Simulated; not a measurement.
# Si3N4 (P6_3/m): Ga_Si, q = +1, part 2 of 2

Wanted: the geometry of Ga_Si at charge +1 in Si3N4 (P6_3/m), and the states that it brings. We take a cell of 126 host atoms with 1 Si taken out and 1 Ga put in.

Plane-wave PAW DFT, PBEsol; relaxation and single points of a defect supercell at fixed charge in a uniform background.

So far: The structure; Relaxation, PBEsol.

### 2. Relaxation, PBEsol (continued)

Level of this step: plane-wave PAW DFT, PBEsol; relaxation of all atoms of a defect supercell at fixed charge in a uniform background; PAW set soft_1.

Relaxation path:

```csv
step,energy less that of the first step (eV),largest force component (eV/Å)
1,0.0000,6.5177
2,-4.2331,3.2467
3,-6.3237,0.3968
4,-6.3675,0.1105
5,-6.3726,0.0156
6,-6.3726,0.0157
```

The atoms that moved most (Å, from the sites as typed, ahead of the random displacement, the mean shift of all atoms taken out):

```csv
atom,dx,dy,dz,length
N71,0.011,0.078,-0.115,0.139
N113,0.015,0.078,0.112,0.138
N62,0.107,-0.080,-0.004,0.133
N67,-0.080,-0.088,-0.001,0.119
N35,0.005,0.063,-0.018,0.066
N119,0.005,0.064,0.010,0.065
N76,0.013,-0.063,0.000,0.065
Si52,0.028,-0.036,0.000,0.046
```

The largest force component ends at 0.0157 eV/Å, within the tolerance of 0.02 eV/Å. The energy fell by 6.37 eV, counted from the randomly displaced start.

Neighbours of Ga44 at the end:

```csv
atom,distance (Å)
N113,1.860
N71,1.862
N62,1.879
N67,1.881
Si86,2.918
Si2,2.922
Si56,3.038
N83,3.068
Si89,3.069
Si52,3.071
Si47,3.074
Si49,3.110
Si91,3.111
```

### 3. Single point on the relaxed structure

The relaxed structure is kept and the sampling changed to a 2×2×2 shifted mesh. This run also reports how far each state near the gap is spread.

The sampling is now a 2×2×2 shifted mesh.

File qp1.point/input.yaml:

```yaml
crystal:
  checkpoint: "../qp1.relax.run"
  host: checkpoint
total_charge: 1
basis:
  ecutwfc: 420
  xc_grid: 2
hamiltonian:
  xc: pbesol
  pseudopotentials: { kind: paw, paw: { folder: soft_1 }, xc_functional: pbe }
kpoints:
  mp_grid: { grid: [2, 2, 2], shift: [0.5, 0.5, 0.5] }
scf:
  occupations: { method: fermi_dirac, width: 0.01 }
  max_iter: 100
output:
  forces: true
  eigenvalues: true
  charged_corrections:
    epsilon: [4.29, 4.29, 4.37]
    static_epsilon: [8.29, 8.29, 8.25]
    defect_position: [0.352834, 0.473222, 0.583333]
  eigenstates: { localisation: true }
  populations: true
  band_densities: [{ bands: [v1, v1] }, { bands: [c1, c1] }]
  write_density: true
  write_potential: true
  volumetric_format: npy
  elf: true
checkpoint:
  read: "../qp1.relax.run"
  write: "../qp1.point.run"
  compress: false
  write_wavefunctions: false
  write_every: 100000
```

On the command line:

```bash
> dft run input.yaml --threads 4 --pin off --max-ram 15073MiB --backend cpu --events-out ev --progress --plain --runs-dir out
```

Numbers of over 12 decimals in the logs are rounded to 6 here.

What it wrote:

```text
[...]
crystal.checkpoint: the structure is that of <dir>, a `relax` run, at its step 6: its result, under pbesol at a charge of 1 e; 126 atoms read, 0 with a starting moment; crystal.structure_sha256 for this input is
[...]
Crystal: 126 atoms, lattice volume = 1318.628 Å³
Basis set: ecut = 420 eV, 25805 PW (Γ), exchange–correlation on 180×180×120 points (8 copies of the dense FFT grid, shifted against one another)
Bands: 418, of which v1, the nominal top of the filled ones, is band 292 counted from 1 (291 counted from 0)
Symmetry: 1 space group operations
[...]
k-points: 4 of 8 (time reversal used)
[...]
SCF iter  12: F=-64090.487415 eV  HF=-64090.487415 eV  |F-HF|=2.80e-8  |Δ(HF+E_count)|=   2.76e-8  Δρ=1.33e-6  dr2=2.97e-8  ethr=1.71e-11  ⟨swp⟩=17.0  Hψ=13736  notcnv=0
SCF 1 converged in 12 iterations: F = -64090.487415 eV  dr2 = 2.97e-8
[...]
SCF converged after 12 iterations
Free energy (F): -64090.487415 eV
[...]
Internal energy: -64090.479488 eV  (E = F + TS)
E sigma→0 (E₀):  -64090.483452 eV
Entropy (-TS):   -0.007927 eV (-0.063 meV/atom)
Fermi energy:    7.969116 eV
[...]
--- Forces (eV/Å), atoms counted from 1 ---
  atom   1  Si     0.08025537    -0.10622765     0.02108828
  atom   2  Si     0.16036225    -0.12378992     0.06214525
  [... 41 atoms left out ...]
  atom  44  Ga    -0.00042850    -0.08575604    -0.03355243
  [... 4 atoms left out ...]
  atom  49  Si     0.04853875    -0.02107338     0.09524250
  [... 2 atoms left out ...]
  atom  52  Si    -0.02455101     0.08336839    -0.00480330
  [... 3 atoms left out ...]
  atom  56  Si    -0.09858245    -0.01670640    -0.02192231
  [... 5 atoms left out ...]
  atom  62  N      0.03068951    -0.02016116     0.03064082
  [... 4 atoms left out ...]
  atom  67  N     -0.02934034     0.00686711     0.01453688
  [... 3 atoms left out ...]
  atom  71  N     -0.03357461     0.07164660    -0.00569833
  [... 14 atoms left out ...]
  atom  86  Si     0.15748273    -0.14050438    -0.03047118
  [... 26 atoms left out ...]
  atom 113  N     -0.04503704     0.05965656    -0.00607445
  [... 13 atoms left out ...]
  max |Σ_I F_I| component: 1.78e-5 eV/Å
[...]
F Makov-Payne    = n/a  (the rows are of the electrons' constant alone; dft place-levels tells what screens the charge)
[...]
--- Band table (eV) ---
[...]
[... further k-points left out ...]
--- Löwdin populations: 126 sites ---
  site symbol       q [e]
     0     Si      2.6372
     1     Si      2.6371
  [... 41 atoms left out ...]
    43     Ga     12.1766
  [... 4 atoms left out ...]
    48     Si      2.6353
  [... 2 atoms left out ...]
    51     Si      2.6351
  [... 3 atoms left out ...]
    55     Si      2.6356
  [... 5 atoms left out ...]
    61      N      5.8458
  [... 4 atoms left out ...]
    66      N      5.8680
  [... 3 atoms left out ...]
    70      N      5.8749
  [... 14 atoms left out ...]
    85     Si      2.6370
  [... 26 atoms left out ...]
   112      N      5.8758
  [... 13 atoms left out ...]
  spilling = 0.013661 (of n_electrons = 584.000000)
--- Band densities, each state counted as filled ---
  window                                       electrons  max residual (eV)  cut levels
  bands: [v1, v1]                               2.000000             9.9e-9           0
  bands: [c1, c1]                               2.000000             8.7e-7           0
```

Elapsed: 2.9 min, on 4 threads of Intel Xeon Platinum 8259CL at 2.50GHz (Skylake/Cascade Lake), shared host; peak memory 9.1 GiB.

Under PBEsol at a 2×2×2 shifted mesh the largest force component on this structure is 0.20 eV/Å, so it isn't at rest in these settings.

From eigenstates.tsv, first k-point; energies on the run's zero. The participation number counts the atoms that a state is spread over, of 126; bands count from 0.

```csv
spin,band,energy (eV),occupation,participation,largest share on,share
both,287,7.619,2.00,53.0,N106,0.07
both,288,7.681,2.00,48.4,N71,0.07
both,289,7.757,2.00,36.7,N64,0.07
both,290,7.817,2.00,41.0,N66,0.07
both,291,7.882,2.00,37.4,N62,0.11
both,292,7.951,1.72,23.1,N62,0.13
both,293,12.704,0.00,93.8,Si57,0.02
both,294,12.761,0.00,111.3,Si53,0.02
both,295,12.787,0.00,96.1,Si100,0.03
both,296,12.974,0.00,88.1,Si93,0.02
both,297,13.015,0.00,93.6,Si56,0.02
```

Valence electrons by atom (Löwdin), nearest atoms first, with the excess over far atoms of the same element, which can also hold differences between inequivalent host sites (the log counts sites from 0):

```csv
atom,distance from the centre (Å),electrons,excess
Ga44,0.03,12.177,-
N67,1.85,5.868,-0.026
N62,1.87,5.846,-0.048
N113,1.88,5.876,-0.018
N71,1.88,5.875,-0.019
Si86,2.92,2.637,-0.001
Si2,2.92,2.637,0.000
Si56,3.04,2.636,-0.002
```

ELF in the ab plane at fractional z = 0.583, through the centre, with atoms of Si and Ga and N within 0.45 Å of it. It is the smooth field of the valence electrons, not physical close to the nuclei.

Values, 13 rows by 16 columns, each cell a mean:
```
0.03 0.07 0.12 0.07 0.05 0.06 0.03 0.08 0.16 0.70 0.63 0.60 0.26 0.18 0.06 0.06
0.19 0.22 0.09 0.21 0.41 0.28 0.07 0.22 0.27 0.43 0.20 0.13 0.15 0.17 0.54 0.59
0.29 0.20 0.26 0.64 0.61 0.39 0.07 0.35 0.70 0.75 0.37 0.03 0.16 0.61 0.56 0.67
0.74 0.50 0.54 0.78 0.58 0.10 0.11 0.66 0.61 0.52 0.10 0.05 0.24 0.68 0.51 0.54
0.62 0.46 0.23 0.20 0.05 0.01 0.05 0.23 0.25 0.08 0.07 0.05 0.05 0.12 0.38 0.67
0.25 0.20 0.15 0.21 0.36 0.14 0.14 0.10 0.04 0.16 0.20 0.07 0.14 0.23 0.38 0.43
0.06 0.08 0.43 0.61 0.63 0.10 0.11 0.12 0.51 0.61 0.63 0.08 0.19 0.48 0.74 0.52
0.04 0.19 0.70 0.62 0.33 0.29 0.38 0.29 0.79 0.65 0.40 0.04 0.41 0.70 0.55 0.37
0.06 0.08 0.30 0.20 0.55 0.52 0.74 0.30 0.44 0.23 0.03 0.03 0.33 0.52 0.29 0.07
0.06 0.05 0.17 0.31 0.76 0.57 0.34 0.22 0.11 0.14 0.13 0.09 0.09 0.05 0.04 0.09
0.21 0.14 0.24 0.48 0.42 0.10 0.10 0.12 0.47 0.75 0.50 0.20 0.20 0.17 0.55 0.63
0.11 0.16 0.67 0.57 0.70 0.10 0.05 0.45 0.56 0.70 0.45 0.47 0.18 0.62 0.53 0.68
0.02 0.33 0.73 0.58 0.21 0.06 0.06 0.35 0.48 0.35 0.61 0.72 0.40 0.59 0.56 0.20
```
Columns run along a (13.2 Å), rows up along b (13.2 Å). Atoms in or near the plane, at fractional coordinates: Si at (0.02, 0.81), Ga at (0.36, 0.48), Si at (0.69, 0.14), Si at (0.19, 0.21), Si at (0.53, 0.88), Si at (0.86, 0.55), Si at (0.12, 0.65), Si at (0.46, 0.31), Si at (0.79, 0.98), N at (0.00, 0.67), N at (0.33, 0.32), N at (0.67, 0.00), N at (0.20, 0.45), N at (0.55, 0.12) and more.

Valence density in the ab plane at fractional z = 0.583, through the centre, with atoms of Si and Ga and N within 0.45 Å of it. It is the smooth field of the valence electrons, not physical close to the nuclei.

Values in e/Å³, 13 rows by 16 columns, each cell a mean:
```
 0  0  0  0  0  0  0  0  0  1  2  1  0  0  0  0
 0  0  0  0  0  0  0  0  0  0  0  0  0  0  0  0
 0  0  0  2  2  0  0  0  2  2  0  0  0  1  3  1
 2  1  1  1  1  0  0  0  2  1  0  0  0  1  1  1
 2  0  0  0  0  0  0  0  0  0  0  0  0  0  0  2
 0  0  0  0  0  0  0  0  0  0  0  0  0  0  0  0
 0  0  1  2  1 12  6  0  1  2  1  0  0  1  1  0
 0  0  1  2  1  3  1  0  2  2  0  0  0  2  2  0
 0  0  0  0  1  3  1  0  0  0  0  0  0  1  0  0
 0  0  0  0  1  1  0  0  0  0  0  0  0  0  0  0
 0  0  0  0  0  0  0  0  1  1  0  0  0  0  1  1
 0  0  1  3  1  0  0  0  3  2  0  0  0  1  3  1
 0  0  1  1  0  0  0  0  0  0  2  2  0  1  0  0
```
Columns run along a (13.2 Å), rows up along b (13.2 Å). Atoms in or near the plane, at fractional coordinates: Si at (0.02, 0.81), Ga at (0.36, 0.48), Si at (0.69, 0.14), Si at (0.19, 0.21), Si at (0.53, 0.88), Si at (0.86, 0.55), Si at (0.12, 0.65), Si at (0.46, 0.31), Si at (0.79, 0.98), N at (0.00, 0.67), N at (0.33, 0.32), N at (0.67, 0.00), N at (0.20, 0.45), N at (0.55, 0.12) and more.

Electrostatic potential energy in the ab plane at fractional z = 0.583, through the centre, with atoms of Si and Ga and N within 0.45 Å of it. With pseudopotentials it is smooth inside the atoms' cores, unlike the true potential.

Ten even steps from '0' (-38 eV) to '9' (14 eV), each cell a mean:
```
9999999999999999999887621362462589999
9999999999999999986433577863236899999
8767899999998999852542689987789999999
3224899997678999732336899999999975686
5526899730169999865544799999988500352
2368998401599999996101699999987213652
4578765668999999995226999999999889876
0154332689999999998889999999999999861
2543633799999999999999999999999887740
8742358999999999999999999999997432477
9877889999998877899999998899873462589
9999999867888998799997678999852335899
9999985103789998899840059999875543699
9999971037789878999610489999998200599
9999987899876678866667999999997225899
9999999999841146332489999999999888999
9999999888510252552689999999999999999
9999986334657752246899999999999999999
8999843533799887789999999866789999999
9998623337999999999876785322689998668
9998755445899999987300543633799961038
9999984003899999985114632347899720279
9999972137999999998789875458865567999
9999997789999999999999850026332279999
```
Columns run along a (13.2 Å; values clipped at the 3rd and 97th percentile), rows up along b (13.2 Å). Atoms in or near the plane, at fractional coordinates: Si at (0.02, 0.81), Ga at (0.36, 0.48), Si at (0.69, 0.14), Si at (0.19, 0.21), Si at (0.53, 0.88), Si at (0.86, 0.55), Si at (0.12, 0.65), Si at (0.46, 0.31), Si at (0.79, 0.98), N at (0.00, 0.67), N at (0.33, 0.32), N at (0.67, 0.00), N at (0.20, 0.45), N at (0.55, 0.12) and more.

From the caveats of place-levels on the PBEsol run of this state at a 2×2×2 shifted mesh, each cut to its opening words:

- charge +1: it parts from the run at its places by a charge that spreads by about 5.5 Å along one vector (2 Å or more is wide), by its potential at epsilon [4.29, 4.29, [...]
- charge +1: a band-filling correction moves a carrier to the host's band edge, which changes its energy by -0.246 eV
- charge +1: its alignment with the host at atomic sites is doubtful: the mean over the far sites moves by +0.0706 eV from their farther parts to their nearer, more than [...]
- charge +1: the host's ions (past the first shell or, of a walk that freed a part, those that it held) aren't shown at rest: they stand up to 0.066 Å off their sites, 1.04 [...]
- charge +1: its displacements don't fall off away from the defect: farther atoms stand 0.013 Å off the host's places

### 4. What came out

| Property | Result |
| --- | --- |
| charge | +1 |
| total moment | none, the run has no spin polarisation |
| energy gained in the first finished relaxation of this state as set up | 6.37 eV, from the randomly displaced start |
| largest displacement from the ideal sites | 0.14 Å |
| neighbours of Ga44 | N 1.86, N 1.86, N 1.88, N 1.88, Si 2.92, Si 2.92 Å |
| move of Ga44 off its site | 0.03 Å |
| states at the filling edge | filled in part |

In words: At charge +1 the cell relaxes by 6.37 eV from its start (a figure that depends in part on that start) in its first finished relaxation; after the last one (PBEsol) atoms stand up to 0.14 Å from the ideal sites. place-levels (PBEsol) holds charge +1 at 0 μB (lowest) and 2 μB (0.04 eV over the lowest), and puts (+1/0) at 0.00 eV (with band filling) above the valence top, with a gap of 4.19 eV. The energy fell by 6.373 eV from the randomly displaced start; against the sites as typed, N71 ends farthest off, by 0.14 Å, once the mean shift is taken out. Against a neutral run at the same places, place-levels reads the difference in charge as wide (5.52 Å where it is widest against the cell, wide from 1.98 Å); the carrier so read can be that of either run. Under PBEsol at a 2×2×2 shifted mesh, some levels at the filling edge are filled in part, under a smearing of 0.01 eV. Under PBEsol at a 2×2×2 shifted mesh, the place-levels run that reads this state adds a band-filling term of -0.25 eV, which it does where it finds carriers beyond a band edge of the host. Limits: the images are only 8.7 Å apart; PBEsol makes the gap too small and tends to spread out bound carriers; force components of up to 0.20 eV/Å remain in a run at the final settings.

[Logs are printed without paths, hosts, clocks, repeated set-up lines and the standing remarks that a program may print on its own settings, such as how far it seeks lower states.]

[Hosts, paths, dates, database ids (printed as entryN), source tags and the programs' standing remarks are cut or masked in the printed files.]

[A defect's name tells the site on which it was built; relaxed atoms can leave that site.]

[For some hosts the program warned that the k-mesh of the response run may be too coarse for force constants and the static dielectric constant; such warnings are not shown here.]
